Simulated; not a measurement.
# TePb: what the settings do to the optical spectrum, part 2 of 2

Settings are changed, step by step, from a base run on TePb.

DFT, PBE, plane-wave PAW, default files, scalar-relativistic, independent-particle optical response without local fields.

So far. Step 4 (Hybrid HSE06): Against “base functional on a coarse mesh, 6×6×6”: ε∞ goes from 30.7 to 21.2 and the least direct gap goes from 0.730 to 1.11 eV, at 250 times that run's time. Step 5 (Functional LDA): ε∞ goes from 29.4 to 32.1, the least direct gap goes from 0.730 to 0.651 eV, the onset goes from 0.950 to 0.871 eV and the main peak goes from 1.91 to 1.82 eV, at about the same cost.

In doubt: masses and optical values from hybrid runs of this build are listed as unsure, which bears on optical spectra.

## 6. Functional r2SCAN (continued)

Level of this step: DFT, r2SCAN, plane-wave PAW, default files, scalar-relativistic, independent-particle optical response without local fields.

The runs together. Table of Im ε by photon energy; read off at these points:

| photon energy (eV) | base run | functional r2SCAN |
| --- | --- | --- |
| 0.50 | 0.00303 | 0 |
| 1.00 | 1.82 | 0.117 |
| 1.50 | 27.7 | 7.77 |
| 1.90 | 93.5 | 41.8 |
| 2.00 | 88.4 | 55.9 |
| 2.20 | 57.3 | 74.1 |
| 2.50 | 29.7 | 49.3 |
| 3.00 | 12.0 | 19.2 |
| 3.50 | 5.98 | 8.99 |
| 4.00 | 3.41 | 4.91 |
| 4.50 | 2.27 | 3.02 |
| 5.00 | 1.75 | 2.06 |
| 5.50 | 2.95 | 1.78 |
| 6.00 | 4.59 | 2.85 |
| 6.50 | 5.02 | 4.51 |
| 7.00 | 5.01 | 4.92 |
| 7.50 | 3.16 | 4.59 |
| 8.00 | 2.12 | 3.02 |
| 8.50 | 1.78 | 2.12 |
| 9.00 | 1.64 | 1.78 |
| 9.50 | 1.86 | 1.66 |
| 10.00 | 1.53 | 1.90 |
| 10.50 | 1.16 | 1.52 |
| 11.00 | 0.947 | 1.18 |
| 11.50 | 0.766 | 0.973 |
| 12.00 | 0.712 | 0.790 |
| 12.50 | 0.627 | 0.713 |
| 13.00 | 0.542 | 0.628 |
| 13.50 | 0.470 | 0.562 |
| 14.00 | 0.387 | 0.483 |
| 14.50 | 0.329 | 0.428 |
| 15.00 | 0.345 | 0.324 |
| 15.50 | 0.313 | 0.331 |
| 16.00 | 0.261 | 0.326 |
| 16.50 | 0.204 | 0.302 |
| 17.00 | 0.205 | 0.214 |
| 17.50 | 0.156 | 0.184 |
| 18.00 | 0.434 | 0.182 |
| 18.50 | 0.604 | 0.151 |
| 19.00 | 0.433 | 0.581 |
| 19.50 | 0.386 | 0.538 |
| 20.00 | 0.370 | 0.412 |

ε∞ goes from 29.4 to 23.5, the least direct gap goes from 0.730 to 1.02 eV, the onset goes from 0.950 to 1.21 eV and the main peak goes from 1.91 to 2.21 eV, at about the same cost.

## 7. Static response with local fields, r2SCAN

A static field by perturbation theory: the induced potential is included, and the Born charges come with it.

This step: DFT, r2SCAN, plane-wave PAW, default files, scalar-relativistic, static field response by perturbation theory with local fields.

The input, input.yaml:

```yaml
crystal:
  lattice:
    - [0.0, 3.231, 3.231]
    - [3.231, 0.0, 3.231]
    - [3.231, 3.231, 0.0]
  atoms:
    - { symbol: Pb, position: [0.0, 0.0, 0.0] }
    - { symbol: Te, position: [0.5, 0.5, 0.5] }
kpoints:
  mp_grid: { grid: [6, 6, 6] }
scf:
  occupations: { method: fixed }
hamiltonian:
  xc: r2scan
  pseudopotentials: { kind: paw }
dielectric: {}
```

Launch:

```bash
> dft run input.yaml --threads 4 --pin off --max-ram 8192MiB --backend cpu --events-out ev --progress --plain --runs-dir out
```

Numbers of over 12 decimals in the logs are rounded to 6 here.

The program printed:

```text
[...]
Crystal: 2 atoms, lattice volume = 67.459 Å³
Basis set: ecut = 500 eV, 1687 PW (Γ), exchange–correlation on 144×144×144 points (64 copies of the dense FFT grid, shifted against one another)
Bands: 19, of which v1, the nominal top of the filled ones, is band 15 counted from 1 (14 counted from 0)
[...]
k-points: 30 of 216 (irreducible under 8 space group operations, time reversal used)
[...]
SCF 1 converged in 8 iterations: F = -18916.676124 eV  dr2 = 9.46e-11
[...]
DFPT response loops at Γ: preconditioner auto → none (the input reference at scf.mixing.eps_inf says where Resta's filter doesn't serve); β = 0.50; Broyden in place of MSR1
[...]
Bands: 16, of which v1, the nominal top of the filled ones, is band 15 counted from 1 (14 counted from 0)
k-points: 110
[...]
SCF 1 converged in 4 iterations: F = -18916.671184 eV  dr2 = 2.03e-9
[...]
SCF converged after 8 iterations
Free energy (F): -18916.676124 eV
[...]
Fermi energy:    8.595178 eV
[...]
ε∞ (high-frequency dielectric tensor):
[...]
solved inside a basis spanned on kpoints, on 10×10×10 k-points transformed towards the longest dipole: ε∞ is read to err by 1.1e-1, Z* by 4.8e-2 e (field_mesh: kpoints solves on kpoints); Z* is corrected for what the basis lacks
```

It took 37 s on 4 threads of AMD EPYC 9R14 (Zen 4), shared host; peak memory 1.4 GiB; 2.3 min of CPU time.

Numbers from this step:

```
electronic dielectric constant ε∞, mean over x, y and z (by symmetry where fewer were run) : 24.04
```

ε∞ with local fields:

```
24.04  0.00  0.00
 0.00 24.04  0.00
 0.00  0.00 24.04
```

Diagonal elements. Born, by row:

| atom | Z*xx (e) | Z*yy (e) | Z*zz (e) |
| --- | --- | --- | --- |
| Pb1 | 5.8 | 5.8 | 5.8 |
| Te2 | -5.8 | -5.8 | -5.8 |

The ε∞ with local fields is isotropic, 24.04.

## 8. The ladder

Missteps, static runs and runs along another axis are left out of this table.

Times are for 4 threads of AMD EPYC 9R14 (Zen 4), shared host. The runs compared:

| no. | run | electronic dielectric constant ε∞, mean over x, y and z (by symmetry where fewer were run) | least direct gap on the mesh (eV) | time | memory (GiB) |
| --- | --- | --- | --- | --- | --- |
| 1 | spectrum | 29.35 | 0.7302 | 18 s | 0.75 |
| 2 | base functional on a coarse mesh, 6×6×6 (k not converged) | 30.73 | 0.7305 | 1.2 s | 0.38 |
| 3 | hybrid HSE06 (k not converged) | 21.25 | 1.113 | 5.2 min | 1.6 |
| 4 | functional LDA | 32.11 | 0.6505 | 18 s | 0.74 |
| 5 | functional r2SCAN | 23.46 | 1.017 | 22 s | 0.95 |

## 9. Results

```
electronic dielectric constant ε∞, mean over x, y and z (by symmetry where fewer were run) (independent particles)                                  : 29.4
absorption onset, first axis (α over 10⁴ cm⁻¹, or the direct gap if that lies higher)                                                               : 0.950 eV
main peak of Im epsilon, first axis                                                                                                                 : 1.91 eV
centre of weight of the strongest loss peak in the window, first axis                                                                               : 14.4 eV
photocurrent from vertical transitions in a film 500 nm thick on a perfect mirror (two passes), AM1.5G, no front reflection, all carriers collected : 51.6 mA/cm²
electronic dielectric constant ε∞, mean over x, y and z (by symmetry where fewer were run) (static response with local fields, r2SCAN)              : 24.0
```

In words: ε∞ moves most in “hybrid HSE06, against base functional on a coarse mesh, 6×6×6” (-31 %), “functional r2SCAN” (-20 %) and “functional LDA” (+9 %). The absorption coefficient passes 10⁴ cm⁻¹ at 0.95 eV, in the infrared, so it absorbs across the visible. Across the runs of step 8 the electronic dielectric constant ε∞, mean over x, y and z (by symmetry where fewer were run) runs from 21.2 (hybrid HSE06 (k not converged)) to 32.1 (functional LDA), while the wall time spans a factor of 250. In the base spectrum excitons and phonon-assisted transitions are missing, and so are local fields; PBE gaps are as a rule too small, which pulls the onset down and ε∞ up, while the missing spin-orbit coupling works the other way with such heavy atoms. In the base run ε includes the program's bounded estimate of what the bands above those summed add. Spin-orbit coupling is left out although heavy atoms are present.

[Logs are printed without paths, hosts, clocks, repeated set-up lines and the standing remarks that a program may print on its own settings, such as how far it seeks lower states.]

[Hosts, paths, dates, database ids (printed as entryN), source tags and the programs' standing remarks are cut or masked in the printed files.]
